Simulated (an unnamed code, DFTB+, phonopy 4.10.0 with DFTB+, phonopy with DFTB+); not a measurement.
# YAs (Fm-3m): a ladder of cost for phonons, part 3 of 3

What does a cheap method lose on the vibrations of YAs (Fm-3m)?

unnamed code; DFT PBEsol, scalar-relativistic, plane waves, PAW (first level; the others are named where they enter).

So far, highest frequency (cm⁻¹): step 7 (from forces to phonons, DFTB+ GFN1-xTB) 134.

The database entry behind the starting cell differs from later determinations by our own check (about 0.4 % long), so it need not match the best structure at ambient conditions.

## (11) From forces to phonons, DFTB+ GFN1-xTB (own cell)

Level of this step: GFN1-xTB tight binding, periodic (phonopy 4.10.0 with DFTB+).

phonons.py

```python
import numpy as np
import phonopy

ph = phonopy.load('phonopy_disp.yaml', produce_fc=False, is_nac=False)
f = np.load('forces.npy')
ph.forces = f - f.mean(axis=1, keepdims=True)
ph.produce_force_constants()
ph.symmetrize_force_constants()
ph.run_mesh([3, 3, 3], is_gamma_center=True)
m = ph.get_mesh_dict()
for q, w, x in zip(m['qpoints'], m['weights'], m['frequencies']):
    print('q', np.round(q, 4), 'weight', w, 'THz', np.round(x, 3))
ph.run_mesh([15, 15, 15], is_gamma_center=True)
ph.run_thermal_properties(temperatures=[100, 300], cutoff_frequency=0.05)
for t, F, S, C in zip(*ph.thermal_properties.thermal_properties):
    print(f'T {t:.0f} K  F {F:.3f} kJ/mol  S {S:.3f} J/K/mol  Cv {C:.3f} J/K/mol')
```

Command:

```sh
python phonons.py
```

Log:

```text
<dir> DeprecationWarning: get_mesh_dict() is deprecated. Use the mesh property to access the Mesh result object; its qpoints, weights, frequencies, eigenvectors, and group_velocities attributes replace the dict keys.
  m = ph.get_mesh_dict()
q [0. 0. 0.] weight 1 THz [ 0.     0.     0.    10.021 10.021 10.021]
q [0.3333 0.     0.    ] weight 8 THz [5.343 5.343 5.376 9.101 9.101 9.474]
q [0.3333 0.3333 0.    ] weight 6 THz [-2.765 -2.765  3.622 10.137 10.689 10.689]
q [-0.3333  0.3333  0.    ] weight 12 THz [-4.03   4.475  4.611  9.649  9.842 11.399]
T 100 K  F 7.366 kJ/mol  S 10.305 J/K/mol  Cv 16.057 J/K/mol
T 300 K  F 2.131 kJ/mol  S 40.278 J/K/mol  Cv 35.962 J/K/mol
```

Numbers from this step:

| Property | Result |
| --- | --- |
| share of modes beyond 3i cm⁻¹ on the dense interpolated mesh | 0.1741 |
| lowest frequency on the path | -154.1 cm⁻¹ |
| highest optical zone-centre mode (no LO-TO term) | 334.3 cm⁻¹ |
| lowest optical zone-centre mode | 334.3 cm⁻¹ |
| lowest mode on the q mesh (acoustic ones at the zone centre apart) | -134.4 cm⁻¹ |

No LO-TO term; unit eigenvectors of the mass-weighted matrix. Modes at Γ, with each element's share of the kinetic energy:

| mode | frequency (cm⁻¹) | symmetry | Y % | As % |
| --- | --- | --- | --- | --- |
| 1 | 0.0 | T1u | 54 | 46 |
| 2 | 0.0 | T1u | 54 | 46 |
| 3 | 0.0 | T1u | 54 | 46 |
| 4 | 334.3 | T1u | 46 | 54 |
| 5 | 334.3 | T1u | 46 | 54 |
| 6 | 334.3 | T1u | 46 | 54 |

Frequencies (cm⁻¹) at each irreducible wavevector; negative means imaginary. Frequencies by wavevector:

| q (fractions) | star | mode 1 | mode 2 | mode 3 | mode 4 | mode 5 | mode 6 |
| --- | --- | --- | --- | --- | --- | --- | --- |
| 0 0 0 | 1 | 0 | 0 | 0 | 334.3 | 334.3 | 334.3 |
| 0.3333 0 0 | 8 | 178.2 | 178.2 | 179.3 | 303.6 | 303.6 | 316 |
| 0.3333 0.3333 0 | 6 | -92.22 | -92.22 | 120.8 | 338.1 | 356.5 | 356.5 |
| -0.3333 0.3333 0 | 12 | -134.4 | 149.3 | 153.8 | 321.9 | 328.3 | 380.2 |

Phonopy, no LO-TO term. Phonon branches along the path, in cm⁻¹:

| point | branch 1 | branch 2 | branch 3 | branch 4 | branch 5 | branch 6 |
| --- | --- | --- | --- | --- | --- | --- |
| Γ | 0 | 0 | 0 | 334 | 334 | 334 |
| halfway | -76 | -76 | 223 | 279 | 351 | 351 |
| X | -154 | -107 | -107 | 362 | 362 | 388 |
| halfway | -151 | -80 | -78 | 356 | 358 | 387 |
| U | -143 | 93 | 94 | 339 | 345 | 384 |
| jump to K | -143 | 93 | 94 | 339 | 345 | 384 |
| halfway | -89 | 206 | 209 | 284 | 292 | 357 |
| Γ | 0 | 0 | 0 | 334 | 334 | 334 |
| halfway | 132 | 139 | 139 | 317 | 317 | 328 |
| L | 223 | 223 | 257 | 270 | 280 | 280 |
| halfway | 67 | 91 | 235 | 274 | 347 | 352 |
| W | -135 | -135 | 234 | 271 | 379 | 379 |
| halfway | -149 | -118 | 105 | 336 | 368 | 386 |
| X | -154 | -107 | -107 | 362 | 362 | 388 |

The phonon branches as a text plot (rows in cm⁻¹):

```
    377 |          ************                        **********
    354 |    *************     ****                   **      ***
    331 |****    *        **       ***********       *       *
    309 |   *   *           *    **         ****   **       *
    286 |    * *             ** *              *******     *
    264 |     *               **                 **   *****
    241 |     *               **                  *********
    218 |      *             ****               ****       *
    196 |    *               *  *              *   **       *
    173 |       *           *    *            *     *
    151 |   *             **      *          *
    128 |        *        **               **        *       *
    106 |  *                       *      **         *
     83 |                *          *    **           *
     60 | *                         *    *            *       *
     38 |                            ** *
     15 |
     -7 |**                          ***
    -30 |  *      *                 *
    -52 |   **          *         **
    -75 |     ***                *                     *       *
    -98 |        *******       **                      **       *
   -120 |          *        ***                         **  ****
   -143 |           ********                              *******
         Γ           X  U|K            Γ         L        W     X
```

The phonon density of states has structure finer than the step of the table below, so its rows give means over 20 cm⁻¹, whole bins alone (the curve runs from -164 to 409 cm⁻¹). Peaks (cm⁻¹: height): As -102.3: 0.00534, 182.3: 0.00467, 276.0: 0.0190, 355.2: 0.0217; Y -102.3: 0.00677, 149.9: 0.00706, 182.3: 0.00855, 211.1: 0.0119, 232.7: 0.0178, 355.2: 0.0169.

Phonopy on the run's constants, 19x19x19 mesh, Gaussian sigma 4.1 cm-1. Phonon density of states against wavenumber; means over each step; values in 1/cm⁻¹/cell:

| wavenumber (cm⁻¹) | As | Y |
| --- | --- | --- |
| -140 | 0.00252 | 0.00307 |
| -120 | 0.00420 | 0.00530 |
| -100 | 0.00511 | 0.00649 |
| -80 | 0.00448 | 0.00570 |
| -60 | 0.00294 | 0.00375 |
| -40 | 0.00219 | 0.00280 |
| -20 | 0.00121 | 0.00157 |
| 0 | 2.9e-4 | 3.7e-4 |
| 20 | 6.0e-4 | 7.7e-4 |
| 40 | 0.00183 | 0.00239 |
| 60 | 0.00220 | 0.00290 |
| 80 | 0.00282 | 0.00379 |
| 100 | 0.00297 | 0.00414 |
| 120 | 0.00336 | 0.00477 |
| 140 | 0.00360 | 0.00545 |
| 160 | 0.00353 | 0.00568 |
| 180 | 0.00408 | 0.00740 |
| 200 | 0.00338 | 0.00793 |
| 220 | 0.00274 | 0.0109 |
| 240 | 0.00115 | 0.00885 |
| 260 | 0.00322 | 4.7e-4 |
| 280 | 0.0168 | 0.00321 |
| 300 | 0.0130 | 0.00626 |
| 320 | 0.0139 | 0.00906 |
| 340 | 0.0189 | 0.0142 |
| 360 | 0.0196 | 0.0152 |
| 380 | 0.00879 | 0.00706 |

The thermal lines of the log leave the imaginary modes out and are not taken as results.

The top of the spectrum, reached at another wavevector, goes from 224 cm⁻¹ in the first level to 388 cm⁻¹, in a cell 30.8 % smaller, which alone would push it that way. An imaginary mode of 134i cm⁻¹ appears.

## (12) Side by side: unnamed-code PBEsol and DFTB+ GFN1-xTB (own cell)

Modes are paired by rank here, not by symmetry.

Worked out from the results:

```yaml
root_mean_square_difference: 136.3 cm⁻¹
largest_difference: 243.0 cm⁻¹
root_mean_square_difference_on_the_path: 152.6 cm⁻¹
largest_difference_on_the_path: 261.4 cm⁻¹
```

The 12 of 21 modes that differ most. Frequencies side by side:

| q (reciprocal lattice) | mode | unnamed-code PBEsol (cm⁻¹) | DFTB+ GFN1-xTB (own cell) (cm⁻¹) |
| --- | --- | --- | --- |
| 0 0 0 | 4 | 189.1 | 334.3 |
| 0 0 0 | 5 | 189.1 | 334.3 |
| 0 0 0 | 6 | 189.1 | 334.3 |
| 0 0.3333 0.3333 | 1 | 80.56 | -92.22 |
| 0 0.3333 0.3333 | 2 | 80.56 | -92.22 |
| 0 0.3333 0.3333 | 4 | 180.8 | 338.1 |
| 0 0.3333 0.3333 | 5 | 188.2 | 356.5 |
| 0 0.3333 0.3333 | 6 | 188.2 | 356.5 |
| 0 0.3333 -0.3333 | 1 | 108.6 | -134.4 |
| 0 0.3333 -0.3333 | 4 | 168.6 | 321.9 |
| 0 0.3333 -0.3333 | 5 | 198.4 | 328.3 |
| 0 0.3333 -0.3333 | 6 | 200.5 | 380.2 |

Lines: unnamed-code PBEsol. Phonon branches along the path, in cm⁻¹:

| point | branch 1 | branch 2 | branch 3 | branch 4 | branch 5 | branch 6 |
| --- | --- | --- | --- | --- | --- | --- |
| Γ | 0 | 0 | 0 | 189 | 189 | 189 |
| halfway | 62 | 62 | 147 | 185 | 191 | 191 |
| X | 97 | 97 | 123 | 184 | 184 | 198 |
| halfway | 104 | 108 | 121 | 182 | 189 | 199 |
| U | 116 | 121 | 136 | 175 | 197 | 200 |
| K | 116 | 121 | 136 | 175 | 197 | 200 |
| halfway | 64 | 108 | 144 | 172 | 197 | 207 |
| Γ | 0 | 0 | 0 | 189 | 189 | 189 |
| halfway | 82 | 82 | 113 | 182 | 182 | 217 |
| L | 136 | 136 | 164 | 164 | 202 | 210 |
| halfway | 125 | 128 | 160 | 168 | 199 | 203 |
| W | 110 | 110 | 160 | 172 | 198 | 198 |
| halfway | 100 | 120 | 126 | 183 | 189 | 199 |
| X | 97 | 97 | 123 | 184 | 184 | 198 |

The same for DFTB+ GFN1-xTB (own cell):

| point | branch 1 | branch 2 | branch 3 | branch 4 | branch 5 | branch 6 |
| --- | --- | --- | --- | --- | --- | --- |
| Γ | 0 | 0 | 0 | 334 | 334 | 334 |
| X | -154 | -107 | -107 | 362 | 362 | 388 |
| U | -143 | 93 | 94 | 339 | 345 | 384 |
| K | -143 | 93 | 94 | 339 | 345 | 384 |
| Γ | 0 | 0 | 0 | 334 | 334 | 334 |
| L | 223 | 223 | 257 | 270 | 280 | 280 |
| W | -135 | -135 | 234 | 271 | 379 | 379 |
| X | -154 | -107 | -107 | 362 | 362 | 388 |

The first set of phonon branches as a text plot (rows in cm⁻¹):

```
    377 |
    354 |
    331 |
    309 |
    286 |
    264 |
    241 |
    218 |                        *         **********
    196 |**********************************      ****************
    173 |       **  ****************       **********************
    151 |      ****       **    *             *      ********
    128 |     *    ************* *           * *********     ****
    106 |    *      ***** ****  * *         ***         *********
     83 |   *    ***          ** ***      ***
     60 |  *  ***               ** **    ***
     38 | * **                    ***   **
     15 | **                        ***
     -7 |*                             *
    -30 |
    -52 |
    -75 |
    -98 |
   -120 |
   -143 |
         Γ           X   K             Γ         L        W     X
```

Differences on the mesh leave out the acoustic modes at Γ and count each listed wavevector once.

The largest difference on the solved modes is 243.0 cm⁻¹, 109 % of the first level's highest frequency, between 109 and 134i cm⁻¹ as paired by rank.

## (13) Displaced cells, DFTB+ GFN2-xTB

Extended tight binding keeps a minimal basis and fitted matrix elements, to save cost against DFT; its parameters were fitted to molecules.

This step: GFN2-xTB tight binding, periodic (DFTB+ 25.1).

forces.py

```python
import os
import numpy as np
from ase.io import read, write
from ase.units import Rydberg
from ase.calculators.dftb import Dftb
from glob import glob

def calculator(label):
    return Dftb(label=label, directory=label, kpts={'size': (4, 4, 4), 'gamma': True}, Hamiltonian_='xTB', Hamiltonian_Method='GFN2-xTB', Hamiltonian_SCCTolerance=1e-8, Hamiltonian_MaxSCCIterations=200, Hamiltonian_Filling='Fermi { Temperature [K] = 1160 }', Hamiltonian_Mixer='Broyden { MixingParameter = 0.1 }')

forces = []
for name in sorted(glob('POSCAR-*')):
    atoms = read(name, format='vasp')
    atoms.calc = calculator(name.replace('POSCAR', 'disp'))
    forces.append(atoms.get_forces())
    print(name, 'energy', round(atoms.get_potential_energy(), 6), 'eV  largest force', round(float(abs(forces[-1]).max()), 5), 'eV/A', flush=True)
np.save('forces.npy', np.array(forces))
```

POSCAR

```
Y  As
 1.0000000000000000
    -2.8739567588999999    0.0000000000000000    2.8739567588999999
     0.0000000000000000    2.8739567588999999    2.8739567588999999
    -2.8739567588999999    2.8739567588999999    0.0000000000000000
 Y   As 
   1   1
Direct
  0.5000000000000000  0.5000000000000000  0.4999999999999999
 -0.0000000000000000  0.0000000000000000 -0.0000000000000000
```

displace.py

```python
import phonopy
from phonopy.interface.calculator import read_crystal_structure, write_supercells_with_displacements
cell, info = read_crystal_structure('POSCAR', interface_mode='vasp')
ph = phonopy.Phonopy(cell, supercell_matrix=[3, 3, 3], primitive_matrix='P')
ph.generate_displacements(distance=0.02)
write_supercells_with_displacements('vasp', ph.supercell, ph.supercells_with_displacements)
ph.save('phonopy_disp.yaml')
print(len(ph.supercells_with_displacements), 'displaced supercells of', len(ph.supercell), 'atoms')
```

Command:

```sh
python displace.py
OMP_NUM_THREADS=2 python forces.py
```

Log:

```text
POSCAR-001 energy -2740.807843 eV  largest force 0.07376 eV/A
POSCAR-002 energy -2740.80801 eV  largest force 0.08169 eV/A
```

The largest force components lie between 0.074 and 0.082 eV/Å.

## (14) Force constants by phonopy, DFTB+ GFN2-xTB

phonons.py is that of step 11.

Command:

```sh
python phonons.py
```

Log:

```text
<dir> DeprecationWarning: get_mesh_dict() is deprecated. Use the mesh property to access the Mesh result object; its qpoints, weights, frequencies, eigenvectors, and group_velocities attributes replace the dict keys.
  m = ph.get_mesh_dict()
q [0. 0. 0.] weight 1 THz [-0.    -0.     0.     3.816  3.816  3.816]
q [0.3333 0.     0.    ] weight 8 THz [2.793 2.793 3.553 3.673 3.673 4.798]
q [0.3333 0.3333 0.    ] weight 6 THz [1.367 1.367 2.947 5.076 5.076 5.513]
q [-0.3333  0.3333  0.    ] weight 12 THz [2.743 2.799 4.165 4.599 5.185 6.035]
T 100 K  F 3.424 kJ/mol  S 30.024 J/K/mol  Cv 37.431 J/K/mol
T 300 K  F -8.140 kJ/mol  S 78.671 J/K/mol  Cv 48.134 J/K/mol
```

Numbers from this step:

- share of modes beyond 3i cm⁻¹ on the dense interpolated mesh: 4.00e-4
- lowest frequency on the path: -5.314 cm⁻¹
- highest optical zone-centre mode (no LO-TO term): 127.3 cm⁻¹
- lowest optical zone-centre mode: 127.3 cm⁻¹
- lowest mode on the q mesh (acoustic ones at the zone centre apart): 45.59 cm⁻¹

No LO-TO term; unit eigenvectors of the mass-weighted matrix. The modes at Γ (shares of kinetic energy by element, %):

| mode | frequency (cm⁻¹) | symmetry | Y % | As % |
| --- | --- | --- | --- | --- |
| 1 | 0.0 | T1u | 54 | 46 |
| 2 | 0.0 | T1u | 54 | 46 |
| 3 | 0.0 | T1u | 54 | 46 |
| 4 | 127.3 | T1u | 46 | 54 |
| 5 | 127.3 | T1u | 46 | 54 |
| 6 | 127.3 | T1u | 46 | 54 |

Frequencies (cm⁻¹) at each irreducible wavevector; negative means imaginary. Frequencies by wavevector:

| q (fractions) | star | mode 1 | mode 2 | mode 3 | mode 4 | mode 5 | mode 6 |
| --- | --- | --- | --- | --- | --- | --- | --- |
| 0 0 0 | 1 | 0 | 0 | 0 | 127.3 | 127.3 | 127.3 |
| 0.3333 0 0 | 8 | 93.15 | 93.15 | 118.5 | 122.5 | 122.5 | 160.1 |
| 0.3333 0.3333 0 | 6 | 45.59 | 45.59 | 98.3 | 169.3 | 169.3 | 183.9 |
| -0.3333 0.3333 0 | 12 | 91.5 | 93.36 | 138.9 | 153.4 | 173 | 201.3 |

The thermal lines of the log leave the imaginary modes out and are not taken as results.

The top of the spectrum, reached at another wavevector, goes from 224 cm⁻¹ in the first level to 219 cm⁻¹ in the same cell, which was relaxed with PBEsol and not with GFN2-xTB.

## (15) Side by side: unnamed-code PBEsol and DFTB+ GFN2-xTB

Modes are paired by rank here, not by symmetry.

Numbers from this step:

- root-mean-square difference: 39.13 cm⁻¹
- largest difference: 63.53 cm⁻¹
- root-mean-square difference on the path: 31.8 cm⁻¹
- largest difference on the path: 75.7 cm⁻¹

The 12 of 21 modes that differ most. Frequencies side by side:

| q (reciprocal lattice) | mode | unnamed-code PBEsol (cm⁻¹) | DFTB+ GFN2-xTB (cm⁻¹) |
| --- | --- | --- | --- |
| 0 0 0 | 4 | 189.1 | 127.3 |
| 0 0 0 | 5 | 189.1 | 127.3 |
| 0 0 0 | 6 | 189.1 | 127.3 |
| 0 0 0.3333 | 3 | 149.6 | 118.5 |
| 0 0 0.3333 | 4 | 176.4 | 122.5 |
| 0 0 0.3333 | 5 | 176.4 | 122.5 |
| 0 0 0.3333 | 6 | 223.6 | 160.1 |
| 0 0.3333 0.3333 | 1 | 80.56 | 45.59 |
| 0 0.3333 0.3333 | 2 | 80.56 | 45.59 |
| 0 0.3333 0.3333 | 3 | 158.2 | 98.3 |
| 0 0.3333 -0.3333 | 2 | 131.5 | 93.36 |
| 0 0.3333 -0.3333 | 5 | 198.4 | 173 |

Lines: unnamed-code PBEsol. The phonon branches at the labelled points (cm⁻¹):

| point | branch 1 | branch 2 | branch 3 | branch 4 | branch 5 | branch 6 |
| --- | --- | --- | --- | --- | --- | --- |
| Γ | 0 | 0 | 0 | 189 | 189 | 189 |
| halfway | 62 | 62 | 147 | 185 | 191 | 191 |
| X | 97 | 97 | 123 | 184 | 184 | 198 |
| halfway | 104 | 108 | 121 | 182 | 189 | 199 |
| U | 116 | 121 | 136 | 175 | 197 | 200 |
| K | 116 | 121 | 136 | 175 | 197 | 200 |
| halfway | 64 | 108 | 144 | 172 | 197 | 207 |
| Γ | 0 | 0 | 0 | 189 | 189 | 189 |
| halfway | 82 | 82 | 113 | 182 | 182 | 217 |
| L | 136 | 136 | 164 | 164 | 202 | 210 |
| halfway | 125 | 128 | 160 | 168 | 199 | 203 |
| W | 110 | 110 | 160 | 172 | 198 | 198 |
| halfway | 100 | 120 | 126 | 183 | 189 | 199 |
| X | 97 | 97 | 123 | 184 | 184 | 198 |

The same for DFTB+ GFN2-xTB:

| point | branch 1 | branch 2 | branch 3 | branch 4 | branch 5 | branch 6 |
| --- | --- | --- | --- | --- | --- | --- |
| Γ | 0 | 0 | 0 | 127 | 127 | 127 |
| X | 72 | 72 | 96 | 182 | 182 | 219 |
| U | 85 | 97 | 123 | 165 | 178 | 209 |
| K | 85 | 97 | 123 | 165 | 178 | 209 |
| Γ | 0 | 0 | 0 | 127 | 127 | 127 |
| L | 114 | 114 | 120 | 120 | 142 | 174 |
| W | 98 | 98 | 133 | 144 | 201 | 201 |
| X | 72 | 72 | 96 | 182 | 182 | 219 |

The first set of phonon branches as a text plot (rows in cm⁻¹):

```
    219 |                                   *****
    209 |                       ***       **     *****
    200 |           ************** *     *       ****************
    190 |***********   **    **   *********                 ***
    181 |      *** *******   **  ***       **** *           *****
    171 |                 ***  **              **    *******
    162 |       **          ****               * ***********
    152 |                 **                  *
    143 |      *  *             *                           *
    133 |     *    *     ******              *   *****       *
    123 |           *****      * *              *    ***      ***
    114 |               ****                *  *       ********
    104 |    *        **    *   *             *            *** *
     95 |          ****      *   **        * *                ***
     85 |   *    **           *             *
     76 |       *              *  **      *
     66 |      *                *          *
     57 |  *                     * *     **
     47 |     *                     *
     38 |    *                    * *   **
     28 | * *                      * ** *
     19 |  *                        ***
      9 | *                          **
     -1 |*                             *
         Γ           X   K             Γ         L        W     X
```

Differences on the mesh leave out the acoustic modes at Γ and count each listed wavevector once.

The largest difference on the solved modes is 63.5 cm⁻¹, 28 % of the first level's highest frequency, between 224 and 160 cm⁻¹ as paired by rank.

## (16) All levels side by side

Results are set side by side.

No LO-TO term in any row. Ladder, by row:

| level | volume (Å³/atom) | highest (cm⁻¹) | mean of the real modes (cm⁻¹) | deepest imaginary point, path included (cm⁻¹; 0: none) | zero-point energy (eV/cell) | CPU time (s) |
| --- | --- | --- | --- | --- | --- | --- |
| unnamed-code PBEsol | 23.74 | 223.8 | 154.3 | 0 | 0.0574 | 193 |
| DFTB+ GFN1-xTB | 23.74 | 133.9 | 101.5 | -90 | – | – |
| DFTB+ GFN1-xTB (own cell) | 16.43 | 387.8 | 261.8 | -154.1 | – | – |
| DFTB+ GFN2-xTB | 23.74 | 219.1 | 127.7 | -5.3 | 0.04746 | – |

The highest mode spans 133.9 to 387.8 cm⁻¹ over the rows.

## (17) Summary of results

| Property | Result |
| --- | --- |
| space group after relaxation | Fm-3m |
| volume per atom | 23.7 Å³ |
| highest optical zone-centre mode (no LO-TO term) (first level) | 189.1 cm⁻¹ |
| lowest mode on the q mesh (acoustic ones at the zone centre apart) (first level) | 80.6 cm⁻¹ |
| zero-point energy per atom (first level) | 28.7 meV |
| heat capacity at 300 K (first level) | 23.8 J/(mol atoms K) |
| highest frequency, unnamed-code PBEsol | 223.8 cm⁻¹ |
| highest frequency, DFTB+ GFN1-xTB | 133.9 cm⁻¹ |
| highest frequency, DFTB+ GFN1-xTB (own cell) | 387.8 cm⁻¹ |
| highest frequency, DFTB+ GFN2-xTB | 219.1 cm⁻¹ |

**Reading.** In the first level's cell, DFTB+ GFN2-xTB misses unnamed-code PBEsol by 17 %, and DFTB+ GFN1-xTB, the farthest, misses it by 42 % of its highest frequency (root mean square). Each in its own relaxed cell, DFTB+ GFN1-xTB misses unnamed-code PBEsol by 61 % of its highest frequency (root mean square). With unnamed-code PBEsol, YAs is stable on the wavevectors solved, and its spectrum reaches 224 cm⁻¹. Imaginary modes count as negative numbers here; near zero a small change of the force constants moves a frequency far, so these shares overstate differences in soft modes and another measure could rank the levels otherwise. Where modes are paired by rank, a crossing of modes can hide larger changes than these shares show. On stability, DFTB+ GFN1-xTB and DFTB+ GFN1-xTB (own cell) disagree with the reference. Fitted and semiempirical models are trusted only near the systems that they were fitted to. These are harmonic frequencies at zero temperature: anharmonic shifts and linewidths and thermal expansion are left out. In a metal the frequencies hang on the k mesh and the smearing, most of all near Kohn anomalies.

[Host names and launcher messages were left out of these logs when they were recorded.]

[Logs are printed without paths, hosts, clocks, repeated set-up lines and the standing remarks that a program may print on its own settings, such as how far it seeks lower states.]

[Hosts, paths, dates, database ids (printed as entryN), source tags and the programs' standing remarks are cut or masked in the printed files.]
